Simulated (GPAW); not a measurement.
# Cost against accuracy in the optics of GaSb

Aim: to see which settings the spectrum of GaSb depends on, and what each costs. The cell comes from an older database entry, whose edges can differ from later determinations, mostly by under a per cent.

Method: DFT, PBE, plane-wave PAW (GPAW data sets), scalar-relativistic, RPA, optical limit, in GPAW 26.7.0.

Most raw output is cut from this account.

The database entry behind the starting cell differs from later determinations by our own check (about 0.4 % long), so it need not match the best structure at ambient conditions.

## 1. The structure

Symmetry: F-43m, No. 216, cubic system. Conventional cell: a = 6.118 Å, b = 6.118 Å, c = 6.118 Å, α = 90.00°, β = 90.00°, γ = 90.00°. Nearest to Sb lie 4 Ga at 2.65 Å. Nearest to Ga lie 4 Sb at 2.65 Å. Farther neighbours are not listed.

As a file:

```cif
data_structure
_symmetry_space_group_name_H-M 'F-43m'
_symmetry_Int_Tables_number 216
_cell_length_a 6.1180
_cell_length_b 6.1180
_cell_length_c 6.1180
_cell_angle_alpha 90.000
_cell_angle_beta 90.000
_cell_angle_gamma 90.000
_cell_volume 229.00
loop_
_atom_site_label
_atom_site_type_symbol
_atom_site_symmetry_multiplicity
_atom_site_Wyckoff_symbol
_atom_site_fract_x
_atom_site_fract_y
_atom_site_fract_z
_atom_site_occupancy
Sb1 Sb 4 c 0.25000 0.25000 0.25000 1
Ga1 Ga 4 a 0.00000 0.00000 0.00000 1
```

## 2. Ground state

The self-consistent density comes first; it also tells whether there is a gap, which decides the occupations and the need for a Drude term.

This step: DFT, PBE, plane-wave PAW (GPAW data sets), scalar-relativistic, ground state (GPAW 26.7.0).

Contents of gs.py:

```python
from ase import Atoms
from ase.dft.bandgap import bandgap
from gpaw import GPAW, PW, FermiDirac

atoms = Atoms(['Sb', 'Ga'],
              cell=[[0.00000000, 3.05900000, 3.05900000],
                    [3.05900000, 0.00000000, 3.05900000],
                    [3.05900000, 3.05900000, 0.00000000]],
              scaled_positions=[[0.75000000, 0.75000000, 0.75000000],
                                [0.00000000, 0.00000000, 0.00000000]],
              pbc=[True, True, True])
atoms.calc = GPAW(mode=PW(450), xc='PBE', kpts={'size': (6, 6, 6), 'gamma': True},
                  occupations=FermiDirac(0.05), maxiter=150, txt='gs.txt')
print('energy (eV)', atoms.get_potential_energy())
print('Fermi level (eV)', atoms.calc.get_fermi_level())
print('valence electrons', atoms.calc.get_number_of_electrons())
print('gap (eV)', bandgap(atoms.calc, output=None)[0])
print('direct gap (eV)', bandgap(atoms.calc, direct=True, output=None)[0])
atoms.calc.write('gs.gpw')
```

Run with:

```
$ OMP_NUM_THREADS=1 python gs.py
```

It took 6.3 s on 1 thread of Arm Neoverse V2, shared host; peak memory 0.14 GiB.

Numbers from this step:

- energy: -7.579 eV
- Fermi energy: 4.971 eV
- electrons: 18

The gap, 0.09 eV, is so small that the occupations stay smeared, and the carriers that the smearing makes get a Drude term.

## 3. Bands for the response

At the fixed density, many empty bands are solved on the mesh of the response, since the spectrum sums over them.

This step: DFT, PBE, plane-wave PAW (GPAW data sets), scalar-relativistic, bands at fixed density (GPAW 26.7.0).

Contents of nscf.py:

```python
from ase.dft.bandgap import bandgap
from gpaw import GPAW, FermiDirac

calc = GPAW('gs.gpw').fixed_density(kpts={'size': (12, 12, 12), 'gamma': True}, nbands=27, convergence={'bands': 21},
                                    occupations=FermiDirac(0.05), txt='nscf.txt')
print('gap (eV)', bandgap(calc, output=None)[0])
print('direct gap (eV)', bandgap(calc, direct=True, output=None)[0])
calc.write('full.gpw', mode='all')
```

Run with:

```
$ OMP_NUM_THREADS=1 python nscf.py
```

Elapsed: 39 s, on 1 thread; peak memory 0.2 GiB.

## 4. Dielectric function, RPA

Transitions between filled and empty bands, summed over the zone, give the optical response, so mesh, band count and broadening shape it.

The induced potential is part of this response.

This step: DFT, PBE, plane-wave PAW (GPAW data sets), scalar-relativistic, RPA, optical limit (GPAW 26.7.0).

Contents of df.py:

```python
from gpaw.response.df import DielectricFunction

df = DielectricFunction('full.gpw', frequencies={'type': 'nonlinear', 'domega0': 0.03, 'omega2': 8},
                        ecut=50,
                        eta=0.2,
                        nbands=21,
                        rate=0.1,
                        txt='df.txt')
for direction in ['x']:
    df.get_dielectric_function(xc='RPA', direction=direction, filename=f'df_{direction}.csv')
```

Run with:

```
$ OMP_NUM_THREADS=1 python df.py
```

Wall time 10 s (1 thread); peak memory 0.3 GiB.

Sum at mesh points, not converged in k. Table of Im ε, E ∥ x by photon energy; read off at these points:

```
photon energy (eV)  Im ε, E ∥ x
             0.500         5.99
             0.750         3.99
             1.000         6.59
             1.250         8.15
             1.500         15.4
             1.556         16.2
             1.750         13.3
             2.000         11.6
             2.250         11.9
             2.500         12.1
             2.750         11.5
             3.000         14.2
             3.250         16.9
             3.500         17.7
             3.552         17.8
             3.750         16.0
             4.000         15.2
             4.250         14.2
             4.500         10.8
             4.750         8.97
             5.000         8.00
             5.250         6.39
             5.500         5.77
             5.750         6.19
             6.000         5.06
             6.250         3.60
             6.500         2.88
             6.750         2.80
             7.000         2.48
             7.250         2.17
             7.500         2.31
             7.750         2.16
             8.000         2.04
             8.250         1.83
             8.500         1.63
             8.750         1.37
             9.000         1.32
             9.250         1.43
             9.500         1.26
             9.750         1.02
            10.000        0.929
            10.250        0.867
            10.500        0.820
            10.750        0.785
            11.000        0.678
            11.250        0.603
            11.500        0.593
            11.750        0.592
            12.000        0.555
            12.250        0.552
            12.500        0.530
            12.750        0.477
            13.000        0.411
            13.250        0.383
            13.500        0.377
            13.750        0.380
            14.000        0.360
```

## 5. ALDA kernel

The adiabatic LDA kernel adds short-range exchange and correlation to the response; in crystals it binds no excitons.

This step: DFT, PBE, plane-wave PAW (GPAW data sets), scalar-relativistic, linear-response TDDFT with the ALDA kernel, optical limit (GPAW 26.7.0).

Changes to df.py since step 4:

```diff
@@ -9,2 +9,2 @@
 for direction in ['x']:
-    df.get_dielectric_function(xc='RPA', direction=direction, filename=f'df_{direction}.csv')
+    df.get_dielectric_function(xc='ALDA', direction=direction, filename=f'df_{direction}.csv')
```

Run with:

```
$ OMP_NUM_THREADS=1 python df.py
```

Elapsed: 11 s, on 1 thread; peak memory 0.59 GiB.

The Im ε has structure finer than the step of the table below, so its rows give means over 0.5 eV, whole bins alone (the curve runs from 0.305 to 14.2 eV). Peaks (eV: height): base run 1.56: 16.2, 3.55: 17.8; ALDA kernel 1.56: 17.1, 3.51: 19.2.

The runs together. Table of Im ε by photon energy; means over each step:

```
photon energy (eV)  base run  ALDA kernel
               1.0      6.22         6.51
               1.5      13.3         14.1
               2.0      11.9         12.8
               2.5      11.8         13.0
               3.0      14.2         15.8
               3.5      17.3         18.7
               4.0      15.1         15.8
               4.5      11.1         11.1
               5.0      7.86         7.84
               5.5      5.96         6.01
               6.0      5.01         4.80
               6.5      3.01         2.91
               7.0      2.48         2.42
               7.5      2.24         2.23
               8.0      2.02         1.98
               8.5      1.62         1.57
               9.0      1.35         1.33
               9.5      1.25         1.19
              10.0     0.934        0.885
              10.5     0.822        0.786
              11.0     0.684        0.652
              11.5     0.597        0.586
              12.0     0.562        0.549
              12.5     0.527        0.508
              13.0     0.418        0.398
              13.5     0.379        0.371
```

## 6. Carrier damping, 0.4 eV

The carriers' scattering rate is a typed number in the Drude term.

This step: DFT, PBE, plane-wave PAW (GPAW data sets), scalar-relativistic, RPA, optical limit (GPAW 26.7.0).

Contents of df.py:

```python
from gpaw.response.df import DielectricFunction

df = DielectricFunction('full.gpw', frequencies={'type': 'nonlinear', 'domega0': 0.03, 'omega2': 8},
                        ecut=50,
                        eta=0.2,
                        nbands=21,
                        rate=0.4,
                        txt='df.txt')
for direction in ['x']:
    df.get_dielectric_function(xc='RPA', direction=direction, filename=f'df_{direction}.csv')
```

Run with:

```
$ OMP_NUM_THREADS=1 python df.py
```

Elapsed: 10 s, on 1 thread; peak memory 0.3 GiB.

The runs together. Table of Im ε by photon energy; read off at these points:

```
photon energy (eV)  base run  carrier damping, 0.4 eV
             0.500      5.99                        -
             0.750      3.99                        -
             1.000      6.59                        -
             1.250      8.15                     8.16
             1.500      15.4                     15.4
             1.556      16.2                     16.2
             1.750      13.3                     13.3
             2.000      11.6                     11.6
             2.250      11.9                     11.9
             2.500      12.1                     12.1
             2.750      11.5                     11.5
             3.000      14.2                     14.2
             3.250      16.9                     16.9
             3.500      17.7                     17.7
             3.552      17.8                     17.8
             3.750      16.0                     16.0
             4.000      15.2                     15.2
             4.250      14.2                     14.2
             4.500      10.8                     10.8
             4.750      8.97                     8.97
             5.000      8.00                     8.00
             5.250      6.39                     6.39
             5.500      5.77                     5.77
             5.750      6.19                     6.19
             6.000      5.06                     5.06
             6.250      3.60                     3.60
             6.500      2.88                     2.88
             6.750      2.80                     2.80
             7.000      2.48                     2.48
             7.250      2.17                     2.17
             7.500      2.31                     2.31
             7.750      2.16                     2.16
             8.000      2.04                     2.04
             8.250      1.83                     1.83
             8.500      1.63                     1.63
             8.750      1.37                     1.37
             9.000      1.32                     1.32
             9.250      1.43                     1.43
             9.500      1.26                     1.26
             9.750      1.02                     1.02
            10.000     0.929                    0.929
            10.250     0.867                    0.867
            10.500     0.820                    0.820
            10.750     0.785                    0.785
            11.000     0.678                    0.678
            11.250     0.603                    0.603
            11.500     0.593                    0.593
            11.750     0.592                    0.592
            12.000     0.555                    0.555
            12.250     0.552                    0.552
            12.500     0.530                    0.530
            12.750     0.477                    0.477
            13.000     0.411                    0.411
            13.250     0.383                    0.383
            13.500     0.377                    0.377
            13.750     0.380                    0.380
            14.000     0.360                    0.360
```

## 7. Results

**Reading.** The carriers' damping of 0.1 eV is typed, not computed; it shapes the response at the lowest energies. Spin-orbit coupling is left out although heavy atoms are present. The curves end at 14 eV, about where the summed bands run out. The gap is so small that the smearing puts carriers across it; at a true gap they would be absent, and excitons are missing too. GPAW's carrier term has the form −ωp²/(ω + i·rate)², which damps like twice the rate and fails at low energy, so the curves leave the lowest energies out. In the base run the sum runs over mesh points 0.15 Å⁻¹ apart with no interpolation, so peaks are partly noise of the mesh, and the Drude plasma energy, a sum over the Fermi surface, isn't converged.

[Machine, clock and banner lines and Python warnings are left out of the logs.]

[Logs are printed without paths, hosts, clocks, repeated set-up lines and the standing remarks that a program may print on its own settings, such as how far it seeks lower states.]

[Hosts, paths, dates, database ids (printed as entryN), source tags and the programs' standing remarks are cut or masked in the printed files.]
